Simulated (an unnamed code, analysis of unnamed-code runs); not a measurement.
# A hop of F in TlF3 (Pnma), charge 0, part 5 of 5

How high is the barrier when F changes place in TlF3 (Pnma)? The case: V_F hop (2.6 Å), charge 0, in a cell of 64 host atoms with 1 F taken out.

unnamed code; plane-wave PAW DFT, PBEsol; nudged elastic band between two relaxed defect structures.

So far, barrier forward (eV): step 4 (nudged elastic band, charge 0, PBEsol) 0.223; step 8 (barrier from single points, r2SCAN) 0.241.

**9. Band with another choice: the final atoms in another order**

This step: plane-wave PAW DFT, PBEsol; nudged elastic band between two relaxed defect structures.

Contents of q0_M1.try0/input.yaml:

```yaml
crystal:
  lattice:
    - [-5.86865202, 7.07798335, 4.89000727]
    - [5.86865202, -7.07798335, 4.89000727]
    - [5.86865202, 7.07798335, -4.89000727]
  atoms:
    - { symbol: Tl, position: [0.34971568, 0.28012645, 0.69813125] }
    - { symbol: Tl, position: [0.36054253, 0.79980876, 0.19039904] }
    - { symbol: Tl, position: [0.83553219, 0.28171298, 0.18373133] }
    - { symbol: Tl, position: [0.85797782, 0.79988613, 0.68780252] }
    - { symbol: Tl, position: [0.35634223, 0.16600893, 0.05946658] }
    - { symbol: Tl, position: [0.37486154, 0.69466068, 0.56468094] }
    - { symbol: Tl, position: [0.8533605, 0.164751, 0.55948649] }
    - { symbol: Tl, position: [0.84978691, 0.65888017, 0.05789384] }
    - { symbol: Tl, position: [0.13906993, 0.33570271, 0.94456356] }
    - { symbol: Tl, position: [0.14014088, 0.82887882, 0.43538859] }
    - { symbol: Tl, position: [0.63971241, 0.33582832, 0.44642309] }
    - { symbol: Tl, position: [0.64128188, 0.82886449, 0.93516305] }
    - { symbol: Tl, position: [0.12978033, 0.17806595, 0.2948831] }
    - { symbol: Tl, position: [0.14172898, 0.70381226, 0.80920094] }
    - { symbol: Tl, position: [0.65231315, 0.21204472, 0.81179712] }
    - { symbol: Tl, position: [0.6447306, 0.70483445, 0.30879383] }
    - { symbol: F, position: [0.37946689, 0.24798884, 0.29619259] }
    - { symbol: F, position: [0.38310098, 0.74825817, 0.79298184] }
    - { symbol: F, position: [0.89120247, 0.25754641, 0.80133818] }
    - { symbol: F, position: [0.88817873, 0.7519678, 0.29695868] }
    - { symbol: F, position: [0.20340538, 0.10335247, 0.45576824] }
    - { symbol: F, position: [0.20142233, 0.58865247, 0.95743016] }
    - { symbol: F, position: [0.70011134, 0.08135272, 0.94554187] }
    - { symbol: F, position: [0.70496625, 0.58808567, 0.45234176] }
    - { symbol: F, position: [0.15877104, 0.41115631, 0.4262233] }
    - { symbol: F, position: [0.11657475, 0.91312107, 0.86127776] }
    - { symbol: F, position: [0.61101942, 0.40928347, 0.86192576] }
    - { symbol: F, position: [0.61415396, 0.91211187, 0.36285056] }
    - { symbol: F, position: [0.29517973, 0.25104469, 0.89273773] }
    - { symbol: F, position: [0.29860983, 0.74748984, 0.3851254] }
    - { symbol: F, position: [0.79585946, 0.25213263, 0.38594955] }
    - { symbol: F, position: [0.79389682, 0.7486141, 0.87926662] }
    - { symbol: F, position: [0.44740483, 0.09163338, 0.89047049] }
    - { symbol: F, position: [0.44791648, 0.5880686, 0.39645946] }
    - { symbol: F, position: [0.93535595, 0.07566643, 0.38950889] }
    - { symbol: F, position: [0.93734041, 0.57886707, 0.89157325] }
    - { symbol: F, position: [0.44022208, 0.04997998, 0.35855442] }
    - { symbol: F, position: [0.43608324, 0.54363231, 0.84436168] }
    - { symbol: F, position: [0.93797496, 0.04911166, 0.85688268] }
    - { symbol: F, position: [0.94552869, 0.5438329, 0.35653404] }
    - { symbol: F, position: [0.05389353, 0.44854274, 0.64867165] }
    - { symbol: F, position: [0.05759385, 0.93481319, 0.12618757] }
    - { symbol: F, position: [0.56177261, 0.45249643, 0.14127292] }
    - { symbol: F, position: [0.5805772, 0.96936386, 0.637567] }
    - { symbol: F, position: [0.05618609, 0.40799771, 0.12296659] }
    - { symbol: F, position: [0.06540801, 0.92489174, 0.60738496] }
    - { symbol: F, position: [0.53264062, 0.40940913, 0.60015663] }
    - { symbol: F, position: [0.56337412, 0.92112822, 0.10621485] }
    - { symbol: F, position: [0.19907109, 0.24576121, 0.11357536] }
    - { symbol: F, position: [0.20200798, 0.75151193, 0.61413172] }
    - { symbol: F, position: [0.70518045, 0.2581057, 0.61718186] }
    - { symbol: F, position: [0.70196391, 0.74858278, 0.11139635] }
    - { symbol: F, position: [0.38377348, 0.07870155, 0.62520274] }
    - { symbol: F, position: [0.38418205, 0.5872795, 0.13500546] }
    - { symbol: F, position: [0.88761148, 0.09263859, 0.14028488] }
    - { symbol: F, position: [0.88025775, 0.58825005, 0.63733866] }
    - { symbol: F, position: [0.30013345, 0.91255856, 0.04374564] }
    - { symbol: F, position: [0.7968845, 0.41134734, 0.04950941] }
    - { symbol: F, position: [0.79851319, 0.91254243, 0.54653353] }
    - { symbol: F, position: [0.11806777, 0.25285456, 0.70531606] }
    - { symbol: F, position: [0.11781026, 0.74999163, 0.20377206] }
    - { symbol: F, position: [0.6076439, 0.24950067, 0.20560007] }
    - { symbol: F, position: [0.6071556, 0.74503679, 0.69568774] }
basis:
  ecutwfc: 420
  xc_grid: 2
hamiltonian:
  xc: pbesol
kpoints:
  mp_grid: { grid: [1, 1, 1] }
magnetization:
  spin_polarized: true
  initial_magnetization: 1
  spin_locking: { lock_magnetization: hard }
scf:
  occupations: { method: fixed }
  max_iter: 80
output:
  forces: true
neb:
  images: 5
  f_tol: 0.03
  climbing: true
  initial_path: idpp
  max_iterations: 30
  order_check: false
  final_atoms:
    - { symbol: F, position: [0.61205505, 0.7485449, 0.70171006] }
    - { symbol: F, position: [0.60902908, 0.24290808, 0.19736538] }
[... 10 atom lines left out ...]
    - { symbol: F, position: [0.70431465, 0.24825822, 0.612734] }
[... 3 atom lines left out ...]
    - { symbol: F, position: [0.56496386, 0.42495622, 0.60918673] }
[... 3 atom lines left out ...]
    - { symbol: F, position: [0.56226138, 0.45133973, 0.14183462] }
[... 3 atom lines left out ...]
    - { symbol: F, position: [0.93845762, 0.04786585, 0.85735678] }
[... 9 atom lines left out ...]
    - { symbol: F, position: [0.30116629, 0.25477657, 0.88513302] }
[... 2 atom lines left out ...]
    - { symbol: F, position: [0.11605742, 0.91321202, 0.86368839] }
[... 3 atom lines left out ...]
    - { symbol: F, position: [0.200108, 0.58789935, 0.95490046] }
[... 3 atom lines left out ...]
    - { symbol: F, position: [0.38237947, 0.75049253, 0.79488293] }
    - { symbol: F, position: [0.38218774, 0.24759902, 0.29336858] }
[... 5 atom lines left out ...]
    - { symbol: Tl, position: [0.64689531, 0.33573116, 0.43921946] }
[... 6 atom lines left out ...]
    - { symbol: Tl, position: [0.85538155, 0.79545851, 0.6897769] }
[... 2 atom lines left out ...]
    - { symbol: Tl, position: [0.37051339, 0.32252663, 0.70387298] }
```

Launch:

```bash
> dft run input.yaml --threads 8 --pin off --max-ram 14131MiB --backend cpu --events-out ev --progress --plain --runs-dir out
```

The program printed:

```text
Error: 32 input errors — fix all and re-run
  1. invalid value for `neb.final_atoms`: atom 0 is F but atom 0 of crystal.atoms is Tl — the final endpoint must list the same atoms in the same order
  2. invalid value for `neb.final_atoms`: atom 1 is F but atom 1 of crystal.atoms is Tl — the final endpoint must list the same atoms in the same order
  3. invalid value for `neb.final_atoms`: atom 2 is F but atom 2 of crystal.atoms is Tl — the final endpoint must list the same atoms in the same order
  4. invalid value for `neb.final_atoms`: atom 3 is F but atom 3 of crystal.atoms is Tl — the final endpoint must list the same atoms in the same order
  5. invalid value for `neb.final_atoms`: atom 4 is F but atom 4 of crystal.atoms is Tl — the final endpoint must list the same atoms in the same order
  6. invalid value for `neb.final_atoms`: atom 5 is F but atom 5 of crystal.atoms is Tl — the final endpoint must list the same atoms in the same order
  7. invalid value for `neb.final_atoms`: atom 6 is F but atom 6 of crystal.atoms is Tl — the final endpoint must list the same atoms in the same order
[...]
21. invalid value for `neb.final_atoms`: atom 51 is Tl but atom 51 of crystal.atoms is F — the final endpoint must list the same atoms in the same order
 22. invalid value for `neb.final_atoms`: atom 52 is Tl but atom 52 of crystal.atoms is F — the final endpoint must list the same atoms in the same order
 23. invalid value for `neb.final_atoms`: atom 53 is Tl but atom 53 of crystal.atoms is F — the final endpoint must list the same atoms in the same order
 24. invalid value for `neb.final_atoms`: atom 54 is Tl but atom 54 of crystal.atoms is F — the final endpoint must list the same atoms in the same order
[...]
29. invalid value for `neb.final_atoms`: atom 59 is Tl but atom 59 of crystal.atoms is F — the final endpoint must list the same atoms in the same order
 30. invalid value for `neb.final_atoms`: atom 60 is Tl but atom 60 of crystal.atoms is F — the final endpoint must list the same atoms in the same order
 31. invalid value for `neb.final_atoms`: atom 61 is Tl but atom 61 of crystal.atoms is F — the final endpoint must list the same atoms in the same order
 32. invalid value for `neb.final_atoms`: atom 62 is Tl but atom 62 of crystal.atoms is F — the final endpoint must list the same atoms in the same order
```

Elapsed: 0.01 s, on 8 threads of Arm Neoverse V2, shared host; peak memory 0.15 GiB.

The program refused the input before any cycle.

The program's message: “Error: 32 input errors — fix all and re-run”

The fault put into the input: the final atoms in another order.

What was changed: the final atoms in another order.

Cause: the final atoms must stand in the order of the first structure, atom for atom. Fix: write both ends from one list.

**10. Results**

```json
{
  "barrier forward": "0.22 eV",
  "barrier backward": "0.22 eV",
  "end less start": "0.00 eV",
  "hop length": "2.38 Å",
  "band iterations, as the log counts them": "7",
  "barrier from single points, r2SCAN": "0.24 eV"
}
```

**Reading.** The top of the band lies 0.22 eV above the start and 0.22 eV above the end, which are alike in energy and neighbours. With an assumed prefactor of 1e13 per second it gives one hop a second along this one path at about 90 K; whether such hops link up through the crystal wasn't checked. At the top F21 stands 2.13 Å from its nearest Tl, 0.09 Å closer than at the start. Across functionals on this path (PBEsol 0.223 and r2SCAN 0.241 eV) the forward values spread by 0.018 eV. What this leaves open: sampling at the zone centre alone can move energies of charged and open-shell states by tenths of an eV or more in cells of this size; PBEsol makes the gap too small and tends to spread out bound carriers; spin–orbit coupling, which can matter with heavy atoms, is left out.

[Logs are printed without paths, hosts, clocks, repeated set-up lines and the standing remarks that a program may print on its own settings, such as how far it seeks lower states.]

[Hosts, paths, dates, database ids (printed as entryN), source tags and the programs' standing remarks are cut or masked in the printed files.]
